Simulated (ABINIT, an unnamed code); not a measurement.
**Quasiparticle gap of BAs (P6_3mc) in ABINIT**

How does a plane-wave GW calculation on BAs (P6_3mc) run from the first input to the gap?

Calculated with ABINIT 10.8.3; LDA and many-body steps on it, plane waves.

This is a report of a sequence of runs, with most program output left out.

### 1. The structure

It takes space group P6_3mc (No. 186, hexagonal). Conventional cell: a = 3.391 Å, b = 3.391 Å, c = 5.610 Å, α = 90.00°, β = 90.00°, γ = 120.00°. Nearest to B lie 4 As at 2.08 to 2.10 Å. Nearest to As lie 4 B at 2.08 to 2.10 Å. Farther neighbours are not listed.

The cell and positions are those that the Materials Project relaxed with its own functionals (PBE, PBE+U or r2SCAN), kept fixed. This is not the form that BAs usually takes at ambient conditions.

### 2. Ground state

This step: ABINIT 10.8.3; DFT, LDA, plane waves, norm-conserving pseudopotentials.

The ground-state density comes first.

run.abi reads:

```
acell 3*1.0 Angstrom
rprim 
  3.390934005812 -0.000000000003 0.000000000000
  -1.695467002904 2.936634991591 0.000000000000
  0.000000000000 0.000000000000 5.609546000000
ntypat 2
znucl 5 33
natom 4
typat 1 1 2 2
xred 
  0.333333333333 0.666666666667 0.374676000000
  0.666666666667 0.333333333333 0.874676000000
  0.333333333333 0.666666666667 0.000323000000
  0.666666666667 0.333333333333 0.500323000000
pp_dirpath "pseudos"
pseudos "B.upf, As.upf"
ecut 44
ngkpt 6 6 4
nshiftk 1
shiftk 0 0 0
kptopt 1
chksymbreak 0
nband 32
occopt 1
tolvrs 1e-10
nstep 60
prtwf 0
optforces 0
optstress 0
indata_prefix "in"
outdata_prefix "out"
tmpdata_prefix "tmp"
```

Started as:

```console
> OMP_NUM_THREADS=1 mpirun -n 4 abinit run.abi > log
```

Elapsed: 40 s, on 4 MPI ranks of Arm Neoverse V1, shared host; peak memory 0.41 GiB; 2.7 min of CPU time.

This step gave:

```
total energy               : -16940.4859 eV
gap                        : 1.102 eV
k of the valence top       : 0, 0, 0
k of the conduction bottom : 0.5, 0, 0
least direct gap           : 2.029 eV
```

The gap is indirect, with the least direct gap 0.93 eV higher.

### 3. Bands along the symmetry lines

The cheap functional maps the bands first; the places of the edges decide which points the dearer methods must see.

run.abi reads:

```
acell 3*1.0 Angstrom
rprim 
  3.390934005812 -0.000000000003 0.000000000000
  -1.695467002904 2.936634991591 0.000000000000
  0.000000000000 0.000000000000 5.609546000000
ntypat 2
znucl 5 33
natom 4
typat 1 1 2 2
xred 
  0.333333333333 0.666666666667 0.374676000000
  0.666666666667 0.333333333333 0.874676000000
  0.333333333333 0.666666666667 0.000323000000
  0.666666666667 0.333333333333 0.500323000000
pp_dirpath "pseudos"
pseudos "B.upf, As.upf"
ecut 44
iscf -2
irdden 1
kptopt 0
nkpt 75
kpt 
  0.00000000 0.00000000 0.00000000
  0.06250000 0.00000000 0.00000000
  0.12500000 0.00000000 0.00000000
  0.18750000 0.00000000 0.00000000
  0.25000000 0.00000000 0.00000000
  0.31250000 0.00000000 0.00000000
  0.37500000 0.00000000 0.00000000
  0.43750000 0.00000000 0.00000000
  0.50000000 0.00000000 0.00000000
  0.47916667 0.04166667 0.00000000
  0.45833333 0.08333333 0.00000000
  0.43750000 0.12500000 0.00000000
  0.41666666 0.16666666 0.00000000
  0.39583333 0.20833333 0.00000000
  0.37500000 0.25000000 0.00000000
  0.35416666 0.29166666 0.00000000
  0.33333333 0.33333333 0.00000000
  0.29166666 0.29166666 0.00000000
  0.25000000 0.25000000 0.00000000
  0.20833333 0.20833333 0.00000000
  0.16666666 0.16666666 0.00000000
  0.12500000 0.12500000 0.00000000
  0.08333333 0.08333333 0.00000000
  0.04166667 0.04166667 0.00000000
  0.00000000 0.00000000 0.00000000
  0.00000000 0.00000000 0.06250000
  0.00000000 0.00000000 0.12500000
  0.00000000 0.00000000 0.18750000
  0.00000000 0.00000000 0.25000000
  0.00000000 0.00000000 0.31250000
  0.00000000 0.00000000 0.37500000
  0.00000000 0.00000000 0.43750000
  0.00000000 0.00000000 0.50000000
  0.06250000 0.00000000 0.50000000
  0.12500000 0.00000000 0.50000000
  0.18750000 0.00000000 0.50000000
  0.25000000 0.00000000 0.50000000
  0.31250000 0.00000000 0.50000000
  0.37500000 0.00000000 0.50000000
  0.43750000 0.00000000 0.50000000
  0.50000000 0.00000000 0.50000000
  0.47916667 0.04166667 0.50000000
  0.45833333 0.08333333 0.50000000
  0.43750000 0.12500000 0.50000000
  0.41666666 0.16666666 0.50000000
  0.39583333 0.20833333 0.50000000
  0.37500000 0.25000000 0.50000000
  0.35416666 0.29166666 0.50000000
  0.33333333 0.33333333 0.50000000
  0.29166666 0.29166666 0.50000000
  0.25000000 0.25000000 0.50000000
  0.20833333 0.20833333 0.50000000
  0.16666666 0.16666666 0.50000000
  0.12500000 0.12500000 0.50000000
  0.08333333 0.08333333 0.50000000
  0.04166667 0.04166667 0.50000000
  0.00000000 0.00000000 0.50000000
  0.50000000 0.00000000 0.50000000
  0.50000000 0.00000000 0.43750000
  0.50000000 0.00000000 0.37500000
  0.50000000 0.00000000 0.31250000
  0.50000000 0.00000000 0.25000000
  0.50000000 0.00000000 0.18750000
  0.50000000 0.00000000 0.12500000
  0.50000000 0.00000000 0.06250000
  0.50000000 0.00000000 0.00000000
  0.33333333 0.33333333 0.50000000
  0.33333333 0.33333333 0.43750000
  0.33333333 0.33333333 0.37500000
  0.33333333 0.33333333 0.31250000
  0.33333333 0.33333333 0.25000000
  0.33333333 0.33333333 0.18750000
  0.33333333 0.33333333 0.12500000
  0.33333333 0.33333333 0.06250000
  0.33333333 0.33333333 0.00000000
istwfk *1
nband 33
nbdbuf 2
tolwfr 1e-08
nstep 40
prtwf 0
prtvol 0
indata_prefix "in"
outdata_prefix "out"
tmpdata_prefix "tmp"
```

It took 61 s on 4 MPI ranks; peak memory 0.51 GiB; 4.1 min of CPU time.

This step gave:

| Property | Result |
| --- | --- |
| gap | 1.102 eV |
| k of the valence top | 0, 0, 0 |
| k of the conduction bottom | 0.5, 0, 0 |
| least direct gap | 2.029 eV |

The gap is 1.102 eV, as in the run before at this level.

Electronic bands along the path, in eV, zero at the top of the highest filled band:

| point | band 23 | band 24 | band 25 | band 26 | band 27 | band 28 | band 29 | band 30 |
| --- | --- | --- | --- | --- | --- | --- | --- | --- |
| Γ | -2.03 | -0.35 | 0.00 | 0.00 | 2.03 | 2.71 | 2.71 | 3.03 |
| halfway | -3.72 | -3.31 | -1.76 | -1.20 | 1.69 | 3.81 | 4.23 | 4.26 |
| M | -6.01 | -4.13 | -3.87 | -2.00 | 1.10 | 3.59 | 4.12 | 4.57 |
| halfway | -6.06 | -5.18 | -4.00 | -3.34 | 2.24 | 3.28 | 5.19 | 5.95 |
| K | -6.90 | -4.67 | -4.67 | -4.44 | 1.38 | 5.92 | 5.92 | 7.32 |
| halfway | -4.59 | -3.98 | -2.12 | -1.98 | 3.02 | 3.43 | 4.18 | 4.60 |
| Γ | -2.03 | -0.35 | 0.00 | 0.00 | 2.03 | 2.71 | 2.71 | 3.03 |
| halfway | -1.82 | -1.82 | -0.45 | -0.45 | 2.21 | 3.18 | 3.18 | 3.32 |
| A | -1.23 | -1.23 | -1.23 | -1.23 | 2.72 | 2.72 | 4.12 | 4.12 |
| halfway | -3.77 | -3.77 | -2.46 | -2.46 | 2.31 | 2.31 | 4.88 | 4.88 |
| L | -3.27 | -3.27 | -3.23 | -3.23 | 1.68 | 1.68 | 2.78 | 2.78 |
| halfway | -4.85 | -4.85 | -2.90 | -2.90 | 2.45 | 2.45 | 4.20 | 4.20 |
| H | -5.95 | -5.95 | -2.74 | -2.74 | 2.67 | 2.67 | 4.85 | 4.85 |
| halfway | -3.69 | -3.69 | -3.41 | -3.41 | 3.39 | 3.39 | 4.68 | 4.68 |
| A | -1.23 | -1.23 | -1.23 | -1.23 | 2.72 | 2.72 | 4.12 | 4.12 |
| jump to L | -3.27 | -3.27 | -3.23 | -3.23 | 1.68 | 1.68 | 2.78 | 2.78 |
| halfway | -4.94 | -3.90 | -3.13 | -2.45 | 1.33 | 2.08 | 3.63 | 4.80 |
| M | -6.01 | -4.13 | -3.87 | -2.00 | 1.10 | 3.59 | 4.12 | 4.57 |
| jump to H | -5.95 | -5.95 | -2.74 | -2.74 | 2.67 | 2.67 | 4.85 | 4.85 |
| halfway | -6.65 | -4.99 | -3.71 | -3.71 | 2.45 | 4.13 | 4.13 | 7.06 |
| K | -6.90 | -4.67 | -4.67 | -4.44 | 1.38 | 5.92 | 5.92 | 7.32 |

### 4. Empty states on the mesh, 3×3×2 mesh, 82 bands

The sums over transitions need many empty states on a uniform mesh; this step solves for them.

run.abi reads:

```
acell 3*1.0 Angstrom
rprim 
  3.390934005812 -0.000000000003 0.000000000000
  -1.695467002904 2.936634991591 0.000000000000
  0.000000000000 0.000000000000 5.609546000000
ntypat 2
znucl 5 33
natom 4
typat 1 1 2 2
xred 
  0.333333333333 0.666666666667 0.374676000000
  0.666666666667 0.333333333333 0.874676000000
  0.333333333333 0.666666666667 0.000323000000
  0.666666666667 0.333333333333 0.500323000000
pp_dirpath "pseudos"
pseudos "B.upf, As.upf"
ecut 44
ngkpt 3 3 2
nshiftk 1
shiftk 0 0 0
kptopt 1
chksymbreak 0
iscf -2
irdden 1
istwfk *1
nband 82
nbdbuf 6
tolwfr 1e-09
nstep 60
prtvol 0
indata_prefix "in"
outdata_prefix "out"
tmpdata_prefix "tmp"
```

Run time: 23 s. Hardware: 4 MPI ranks; peak memory 0.35 GiB; 93 s of CPU time.

Numbers from this step:

```yaml
gap: 1.377 eV
k_of_the_valence_top: 0, 0, 0
k_of_the_conduction_bottom: 0.3333, 0.3333, 0
least_direct_gap: 2.029 eV
k_points_computed: 6
lowest_point_of_the_top_converged_band_above_the_valence_top: 41.27 eV
```

On this mesh the gap is 1.377 eV. The earlier step found 1.102 eV, so this mesh misses an edge.

### 5. Screening, 3×3×2 mesh, 76 bands, screening to 119.7 eV

The RPA dielectric matrix is built and inverted for each q.

This step: RPA screening on LDA, plane waves, norm-conserving pseudopotentials.

run.abi: that of step 4 with these lines changed.

```diff
@@ -22,10 +22,11 @@
 chksymbreak 0
-iscf -2
-irdden 1
 istwfk *1
-nband 82
-nbdbuf 6
-tolwfr 1e-09
-nstep 60
-prtvol 0
+occopt 1
+irdwfk 1
+optdriver 3
+nband 76
+ecuteps 4.4
+inclvkb 2
+awtr 1
+symchi 1
 indata_prefix "in"
```

Wall time 16 s (4 MPI ranks); peak memory 0.97 GiB; 64 s of CPU time.

Numbers from this step:

- ε∞ with local fields, on this mesh, along the program's q direction: 14.08
- the same without local fields: 15.63
- plasma frequency: 35.83 eV
- plane waves in the screening matrix: 149

Local fields lower ε∞ by 10 %. On a Γ-centred mesh this coarse the value itself is usually too large, while a short band sum pulls it down.

### 6. Self-energy, 3×3×2 mesh, 76 bands, screening to 119.7 eV

The self-energy is evaluated for the states that the input lists, and the levels follow from it, in one-shot runs by the linearised quasiparticle equation.

This step: G0W0 on LDA, plane waves, norm-conserving pseudopotentials.

run.abi: that of step 5 with these lines changed.

```diff
@@ -25,8 +25,17 @@
 irdwfk 1
-optdriver 3
+optdriver 4
 nband 76
+gwcalctyp 0
+ecutsigx 44
+symsigma 1
+nkptgw 2
+kptgw 
+  0.0000000000 0.0000000000 0.0000000000
+  0.3333333333 0.3333333333 0.0000000000
+bdgw 
+  25 29
+  24 29
 ecuteps 4.4
-inclvkb 2
-awtr 1
-symchi 1
+irdscr 1
+ppmodel 1
 indata_prefix "in"
```

It took 5.3 s on 4 MPI ranks; peak memory 0.73 GiB; 21 s of CPU time.

Numbers from this step:

```yaml
g0w0_gap_on_the_points_computed: 1.768 eV
starting_gap_on_the_mesh: 1.377 eV
k_of_the_valence_top: 0, 0, 0
k_of_the_conduction_bottom: 0.3333, 0.3333, 0
z_at_the_valence_top: 0.807
z_at_the_conduction_bottom: 0.825
least_direct_g0w0_gap_on_the_computed_points: 2.703 eV
```

The gap on the mesh goes from 1.38 eV to 1.77 eV, a correction of +0.39 eV. The start differs from the 1.10 eV found before because the two sample other k points.

Limits: finite bands, cutoff and mesh; no spin-orbit coupling; coarse k mesh. v1 is the top filled band, c1 the lowest empty one. The levels before and after the correction (eV, zero at the valence-band top of each column):

|  | conduction bottom | valence top |
| --- | --- | --- |
| Kohn-Sham | 1.38 | 0.00 |
| G0W0 | 1.77 | 0.00 |

|  | level | energy (eV) |
| --- | --- | --- |
| Kohn-Sham | Γ v2-v1 | 0.000 |
| Kohn-Sham | Γ c1 | 2.029 |
| Kohn-Sham | Γ c2-c3 | 2.714 |
| Kohn-Sham | (0.333 0.333 0) v3-v2 | -4.672 |
| Kohn-Sham | (0.333 0.333 0) v1 | -4.436 |
| Kohn-Sham | (0.333 0.333 0) c1 | 1.377 |
| Kohn-Sham | (0.333 0.333 0) c2-c3 | 5.921 |
| G0W0 | Γ v2-v1 | 0.000 |
| G0W0 | Γ c1 | 2.703 |
| G0W0 | Γ c2-c3 | 3.509 |
| G0W0 | (0.333 0.333 0) v3-v2 | -4.950 |
| G0W0 | (0.333 0.333 0) v1 | -4.732 |
| G0W0 | (0.333 0.333 0) c1 | 1.768 |
| G0W0 | (0.333 0.333 0) c2-c3 | 6.844 |

### 7. Where the time went

Times are wall times on 4 MPI ranks of Arm Neoverse V1, shared host, good to a factor of about two.

| step | time | share | memory (GiB) |
| --- | --- | --- | --- |
| ground state | 40 s | 27 % | 0.41 |
| bands along the symmetry lines | 61 s | 42 % | 0.51 |
| empty states on the mesh | 23 s | 16 % | 0.35 |
| screening | 16 s | 11 % | 0.97 |
| self-energy | 5.3 s | 4 % | 0.73 |

### 8. Outcome

| Item | Value |
| --- | --- |
| LDA gap | 1.10 eV, indirect |
| G0W0 gap on the mesh | 1.77 eV |
| G0W0 gap over the zone (rigid shift) | 1.49 eV |
| GW settings | 3×3×2 mesh, 76 bands, screening to 119.7 eV, Godby-Needs plasmon pole |
| known limits | not at the basis limit; no spin-orbit coupling; coarse k mesh |

In words: G0W0 moves the gap on the mesh from 1.38 eV to 1.77 eV (+0.39 eV), with Z of 0.81 and 0.82 at the edges. The mesh misses the band edges by 0.28 eV in all; a rigid shift gives 1.49 eV for the zone. Local fields lower the RPA ε∞ on this mesh from 15.63 to 14.08; a Γ-centred mesh this coarse tends to raise both, most where the direct gap is narrow, while a short band sum lowers them. Only 2 of the mesh's irreducible points were corrected, so a valley elsewhere could overtake. The dearest step here is «bands along the symmetry lines». Bands and cutoff are finite, so the gap is not at the basis limit. The miss can reach some tenths of an eV and take either sign; the mesh is an error of its own. In the G0W0 run levels were corrected at 2 k points alone, so a gap called «on the mesh» is the least over those, and an edge elsewhere would be missed. A denser mesh or path gives a starting gap of 1.10 eV: the GW mesh misses a band edge, so its gaps are not the fundamental one. The 3×3×2 mesh is coarse for this cell, which bears on the long-range parts of exchange and screening. The many-body steps are scalar-relativistic: spin-orbit coupling is not in them.

[Paths, hosts, dates, memory and timing lines, banners, echoed tables and standing remarks are left out of the program output.]

[Logs are printed without paths, hosts, clocks, repeated set-up lines and the standing remarks that a program may print on its own settings, such as how far it seeks lower states.]

[Runs of the session that timed out or met a known fault of the program may be left out.]

[Hosts, paths, dates, database ids (printed as entryN), source tags and the programs' standing remarks are cut or masked in the printed files.]

[G0W0 gaps are taken among the corrected bands and points alone; a level outside them can change the order at an edge.]

[Where the unnamed code stands beside ABINIT at settings called matched, ABINIT's density can come from a denser mesh and the files from another edition; pairs whose starting gaps differed by over 0.03 eV were left out, so agreement reads better than it is.]
